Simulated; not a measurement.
# La_Li (0) in a 54-atom cell of LiF (Fm-3m), part 2 of 2

One charge state (0) of a substitutional impurity in LiF (Fm-3m), run in a cell of 54 host atoms with 1 Li taken out and 1 La put in.

Plane-wave PAW DFT, PBEsol; relaxation and single points of a defect supercell.

So far. Step 2 (Relaxation, PBEsol): After 80 cycles the residual stands at 0.038, against 0.11 at cycle 41 and a least value of 0.016. The cap of 80 cycles in the input ended the loop.

### Step 4. Single point on the relaxed structure

Level of this step: plane-wave PAW DFT, PBEsol; single point of a neutral defect supercell on the structure relaxed with PBEsol; PAW set soft_1.

Defect states can disperse in a cell of this size, so the energy is taken again at a 2×2×2 shifted mesh, on the relaxed structure. This run also reports how far each state near the gap is spread.

The sampling is now a 2×2×2 shifted mesh.

Contents of q0.point/input.yaml:

```yaml
crystal:
  checkpoint: "../q0.relax_smeared.run"
  host: checkpoint
basis:
  ecutwfc: 420
  xc_grid: 2
hamiltonian:
  xc: pbesol
  pseudopotentials: { kind: paw, paw: { folder: soft_1 }, xc_functional: pbe }
kpoints:
  mp_grid: { grid: [2, 2, 2], shift: [0.5, 0.5, 0.5] }
scf:
  occupations: { method: fermi_dirac, width: 0.01 }
  max_iter: 80
output:
  forces: true
  eigenvalues: true
  charged_corrections:
    epsilon: 2.09
    static_epsilon: 9.46
    defect_position: [0.666667, 0.666667, 0.333333]
  eigenstates: { localisation: true }
  populations: true
  band_densities: [{ bands: [v1, v1] }, { bands: [c1, c1] }]
  write_density: true
  write_potential: true
  volumetric_format: npy
checkpoint:
  read: "../q0.relax_smeared.run"
  write: "../q0.point.run"
  compress: false
  write_wavefunctions: false
  write_every: 100000
```

Command:

```bash
> dft run input.yaml --threads 4 --pin off --max-ram 7536MiB --backend cpu --events-out ev --progress --plain --runs-dir out
```

Numbers of over 12 decimals in the logs are rounded to 6 here.

Output:

```text
[...]
crystal.checkpoint: the structure is that of <dir>, a `relax` run, at its step 11: its result, under pbesol at a charge of 0 e; 54 atoms read, 0 with a starting moment; crystal.structure_sha256 for this input is
La: projections on atomic orbitals take those of the free atom [Kr 4d10] 4f0 5s2 5p6 5d1 6s2, of charge +0.00 (hamiltonian.pseudopotentials.projection_atoms); the dataset's partial waves leave at most 1.9e-5 of an orbital's norm unspanned inside its sphere
[...]
Crystal: 54 atoms, lattice volume = 434.138 Å³
Basis set: ecut = 420 eV, 8441 PW (Γ), exchange–correlation on 120×120×120 points (8 copies of the dense FFT grid, shifted against one another)
Bands: 193, of which v1, the nominal top of the filled ones, is band 139 counted from 1 (138 counted from 0)
Symmetry: 1 space group operations
[...]
k-points: 4 of 8 (time reversal used)
[...]
SCF iter   7: F=-33127.586665 eV  HF=-33127.586665 eV  |F-HF|=5.51e-9  |Δ(HF+E_count)|=   1.16e-7  Δρ=2.42e-6  dr2=2.57e-8  ethr=3.60e-11  ⟨swp⟩=10.8  Hψ=5051  notcnv=0
SCF 1 converged in 7 iterations: F = -33127.586665 eV  dr2 = 2.57e-8
[...]
SCF converged after 7 iterations
Free energy (F): -33127.586665 eV
[...]
Internal energy: -33127.586665 eV  (E = F + TS)
E sigma→0 (E₀):  -33127.586665 eV
Fermi energy:    10.038844 eV
[...]
--- Forces (eV/Å), atoms counted from 1 ---
  atom   1  Li     0.00988529    -0.00098435    -0.00655515
  atom   2  F      0.00212838    -0.01914770     0.00425221
  [... 6 atoms left out ...]
  atom   9  Li     0.04988338    -0.04066904     0.00890480
  [... 11 atoms left out ...]
  atom  21  Li    -0.05898728     0.04695651    -0.01492029
  [... 6 atoms left out ...]
  atom  28  F      0.01454084     0.01090931    -0.09476990
  [... 3 atoms left out ...]
  atom  32  F      0.01081070    -0.08366088     0.00821931
  atom  33  Li     0.01554534     0.01929612     0.02395186
  atom  34  F      0.04088439    -0.04374905    -0.05214155
  [... 9 atoms left out ...]
  atom  44  F     -0.04005711     0.02673695     0.03208681
  [... 1 atom left out ...]
  atom  46  F     -0.01033274     0.09522979     0.01608326
  [... 3 atoms left out ...]
  atom  50  F     -0.03496776     0.01655898     0.09841011
  atom  51  La     0.01695884    -0.01388577    -0.01229435
  [... 3 atoms left out ...]
  max |Σ_I F_I| component: 1.85e-5 eV/Å
--- Band table (eV) ---
[...]
[... further k-points left out ...]
--- Löwdin populations: 54 sites ---
  site symbol       q [e]
     0     Li      2.2193
     1      F      7.7209
  [... 6 atoms left out ...]
     8     Li      2.2412
  [... 11 atoms left out ...]
    20     Li      2.2416
  [... 6 atoms left out ...]
    27      F      7.5629
  [... 3 atoms left out ...]
    31      F      7.5623
    32     Li      2.2383
    33      F      7.5622
  [... 9 atoms left out ...]
    43      F      7.5653
  [... 1 atom left out ...]
    45      F      7.5591
  [... 3 atoms left out ...]
    49      F      7.5585
    50     La     11.0933
  [... 3 atoms left out ...]
  spilling = 0.005792 (of n_electrons = 278.000000)
--- Band densities, each state counted as filled ---
  window                                       electrons  max residual (eV)  cut levels
  bands: [v1, v1]                               2.000000             1.6e-9           0
  bands: [c1, c1]                               2.000000             3.6e-5           0
```

Run time: 31 s. Hardware: 4 threads of Arm Neoverse V1, shared host; peak memory 1.8 GiB; 1.9 min of CPU time.

Under PBEsol at a 2×2×2 shifted mesh the largest force component on this structure is 0.10 eV/Å.

States next to the filling edge at the first k-point, on the run's own zero (eigenstates.tsv). The participation number counts the atoms that a state is spread over, of 54; bands count from 0.

| spin | band | energy (eV) | occupation | participation | largest share on | share |
| --- | --- | --- | --- | --- | --- | --- |
| both | 133 | 1.940 | 2.00 | 19.8 | F30 | 0.10 |
| both | 134 | 1.947 | 2.00 | 15.6 | F16 | 0.12 |
| both | 135 | 2.030 | 2.00 | 18.3 | F34 | 0.10 |
| both | 136 | 2.102 | 2.00 | 14.6 | F34 | 0.16 |
| both | 137 | 2.165 | 2.00 | 11.6 | F50 | 0.14 |
| both | 138 | 9.618 | 2.00 | 9.2 | La51 | 0.27 |
| both | 139 | 10.368 | 0.00 | 1.3 | La51 | 0.86 |
| both | 140 | 10.469 | 0.00 | 1.2 | La51 | 0.92 |
| both | 141 | 10.532 | 0.00 | 1.3 | La51 | 0.89 |
| both | 142 | 10.538 | 0.00 | 1.2 | La51 | 0.90 |
| both | 143 | 10.546 | 0.00 | 4.3 | La51 | 0.46 |

Under PBEsol at the first k-point of a 2×2×2 shifted mesh, the highest filled state is spread over 9 of 54 atoms, and the lowest empty one, 0.75 eV above it, is spread over 1 of 54 atoms.

Valence electrons by atom (Löwdin), nearest atoms first, with the excess over far atoms of the same element, which can also hold differences between inequivalent host sites (the log counts sites from 0):

| atom | distance from the centre (Å) | electrons | excess |
| --- | --- | --- | --- |
| La51 | 0.02 | 11.093 | - |
| F28 | 2.30 | 7.563 | -0.158 |
| F32 | 2.30 | 7.562 | -0.159 |
| F44 | 2.31 | 7.565 | -0.156 |
| F46 | 2.31 | 7.559 | -0.162 |
| F50 | 2.31 | 7.559 | -0.162 |
| F34 | 2.32 | 7.562 | -0.159 |
| Li33 | 2.95 | 2.238 | 0.018 |

Smooth density of the highest filled band in the ac plane at fractional y = 0.667, through the centre, with atoms of Li and La within 0.45 Å of it.

Ten even steps from '_' (-0.02 Å⁻³) to '@' (0.17 Å⁻³), each cell a mean:
```
..::..______________________________________..__
......__________________________________________
________________________________________________
________________________________________________
________________________________________________
____________....________________________________
____________......______________________________
____________............________________________
__________................______________________
__________......::::::::..______________________
__________....::--====--::..__..________________
__________....::--==**++==..........____________
__________....::--++##%%##--..::::..__......____
____________....::==**%%@@**..--==::__........__
....________....::--++##@@##....==::..::::::..__
......______......::--==++==..__..__::====--::..
......______........::::::::..::::__--%%##**==::
::..________________..........--==..--@@@@##++--
::....______________......__..::--::::**@@%%**==
--......______________________........--**##**==
::......________________________....__..--++++==
::......______________________________..::------
........______________________________......::::
....____________________________________........
```
Columns run along a (8.5 Å), rows up along c (8.5 Å). Atoms in or near the plane, at fractional coordinates: Li at (0.02, 0.99), Li at (0.02, 0.33), Li at (0.00, 0.67), Li at (0.34, 0.00), Li at (0.31, 0.34), Li at (0.31, 0.68), Li at (0.67, 0.98), La at (0.67, 0.33), Li at (0.67, 0.69).

Smooth density of the lowest empty band in the ac plane at fractional y = 0.667, through the centre, with atoms of Li and La within 0.45 Å of it.

Ten steps, logarithmic in the rise over the least value, from '0' (0.0 Å⁻³) to '9' (2.2 Å⁻³), each cell a mean:
```
000000000000000000000000
000000000000000000000000
000000000000000000000000
000000000000000000000000
000000000000000000000000
000000000000000000000000
000000000000000000000000
000000000000000000000000
000000000000000000000000
000000000000000000000000
000000000000000000000000
000000000000012100000000
000000000011114300000000
000000000001225643100000
000000000000257886300000
000000000000026998400000
000000000000015898631000
000000000000013577532100
000000000000001125311110
000000000000000002200000
000000000000000000100000
000000000000000000000000
000000000000000000000000
000000000000000000000000
```
Columns run along a (8.5 Å), rows up along c (8.5 Å). Atoms in or near the plane, at fractional coordinates: Li at (0.02, 0.99), Li at (0.02, 0.33), Li at (0.00, 0.67), Li at (0.34, 0.00), Li at (0.31, 0.34), Li at (0.31, 0.68), Li at (0.67, 0.98), La at (0.67, 0.33), Li at (0.67, 0.69).

Valence density in the ac plane at fractional y = 0.667, through the centre, with atoms of Li and La within 0.45 Å of it. It is the smooth field of the valence electrons, not physical close to the nuclei.

Values in e/Å³, 13 rows by 16 columns, each cell a mean:
```
3.6 1.5 0.1 0.1 0.2 2.5 1.5 0.1 0.1 0.2 3.1 3.2 0.2 0.1 0.1 0.3
0.1 0.1 0.1 0.1 0.1 0.1 0.1 0.1 0.1 0.1 0.1 0.2 0.1 0.1 0.1 0.1
0.1 0.1 0.1 0.1 0.1 0.1 0.1 0.1 0.1 0.1 0.1 0.1 0.1 0.1 0.1 0.1
1.5 0.1 0.1 0.1 2.6 2.4 0.1 0.1 0.1 0.4 4.1 1.7 0.1 0.1 0.2 2.3
4.4 0.4 0.1 0.1 1.4 3.8 0.4 0.1 0.1 0.1 2.1 2.5 0.1 0.1 0.1 2.1
0.2 0.1 0.1 0.1 0.1 0.1 0.1 0.1 0.1 0.1 0.1 0.1 0.1 0.1 0.1 0.1
0.1 0.1 0.1 0.1 0.1 0.1 0.1 0.2 0.3 0.5 0.4 0.2 0.1 0.1 0.1 0.1
0.5 0.1 0.1 0.1 1.1 0.8 0.1 0.2 0.7 1.4 1.6 1.1 0.3 0.1 0.1 0.3
5.6 1.2 0.1 0.1 2.5 5.2 0.5 0.1 0.4 1.3 1.7 1.7 1.1 0.3 0.1 1.2
1.3 0.8 0.1 0.1 0.2 0.6 0.2 0.1 0.1 0.5 1.3 1.6 1.3 0.5 0.2 0.1
0.1 0.1 0.1 0.1 0.1 0.1 0.1 0.1 0.1 0.1 0.2 0.5 0.5 0.3 0.2 0.1
0.1 0.1 0.1 0.1 0.1 0.1 0.1 0.1 0.1 0.1 0.1 0.1 0.1 0.1 0.1 0.1
3.6 0.5 0.1 0.1 1.2 4.7 0.9 0.1 0.1 0.4 3.1 1.0 0.1 0.1 0.1 1.2
```
Columns run along a (8.5 Å), rows up along c (8.5 Å). Atoms in or near the plane, at fractional coordinates: Li at (0.02, 0.99), Li at (0.02, 0.33), Li at (0.00, 0.67), Li at (0.34, 0.00), Li at (0.31, 0.34), Li at (0.31, 0.68), Li at (0.67, 0.98), La at (0.67, 0.33), Li at (0.67, 0.69).

From the caveats of place-levels on the PBEsol run of this state at a 2×2×2 shifted mesh, each cut to its opening words:

- charge 0: its alignment with the host at atomic sites is doubtful: the cell is too small to show whether the defect's potential has decayed: take a larger one

### Step 5. Summary of results

- charge: 0
- total moment: none, the run has no spin polarisation
- energy over the lowest state of this charge, uncorrected: 0.08 eV
- energy gained in the first finished relaxation of this state as set up: 7.06 eV, from the randomly displaced start
- largest displacement from the ideal sites: 0.45 Å
- neighbours of La51: F 2.30, F 2.31, F 2.31, F 2.31, F 2.31, F 2.32 Å
- move of La51 off its site: 0.01 Å
- highest filled state at the first k-point: spread over 9 of 54 atoms
- lowest empty state at the first k-point: 0.75 eV above it, spread over 1 of 54 atoms

In words: At charge 0 the cell relaxes by 7.06 eV from its start (a figure that depends in part on that start) in its first finished relaxation; after the last one (PBEsol) atoms stand up to 0.45 Å from the ideal sites; at the first k-point the highest filled state is spread over 9 of 54 atoms and the lowest empty one lies 0.75 eV above it. place-levels (PBEsol) holds charge 0 at 2 μB (lowest) and 0 μB (0.08 eV over the lowest), and puts (+1/0) at 7.74 eV and (0/−1) at 8.86 eV above the valence top, with a gap of 9.06 eV. Another run of this charge, with another spin or start, lies 0.08 eV lower under PBEsol at a 2×2×2 shifted mesh, a margin that sampling or further relaxation can turn. The energy fell by 7.060 eV from the randomly displaced start; against the sites as typed, F34 ends farthest off, by 0.45 Å, once the mean shift is taken out. Fixed occupations did not converge here, and a width of 0.01 eV did. Keep in mind: the images are only 8.5 Å apart; PBEsol makes the gap too small and tends to spread out bound carriers; spin–orbit coupling, which can matter with heavy atoms, is left out.

[Logs are printed without paths, hosts, clocks, repeated set-up lines and the standing remarks that a program may print on its own settings, such as how far it seeks lower states.]

[Hosts, paths, dates, database ids (printed as entryN), source tags and the programs' standing remarks are cut or masked in the printed files.]

[A defect's name tells the site on which it was built; relaxed atoms can leave that site.]

[For some hosts the program warned that the k-mesh of the response run may be too coarse for force constants and the static dielectric constant; such warnings are not shown here.]
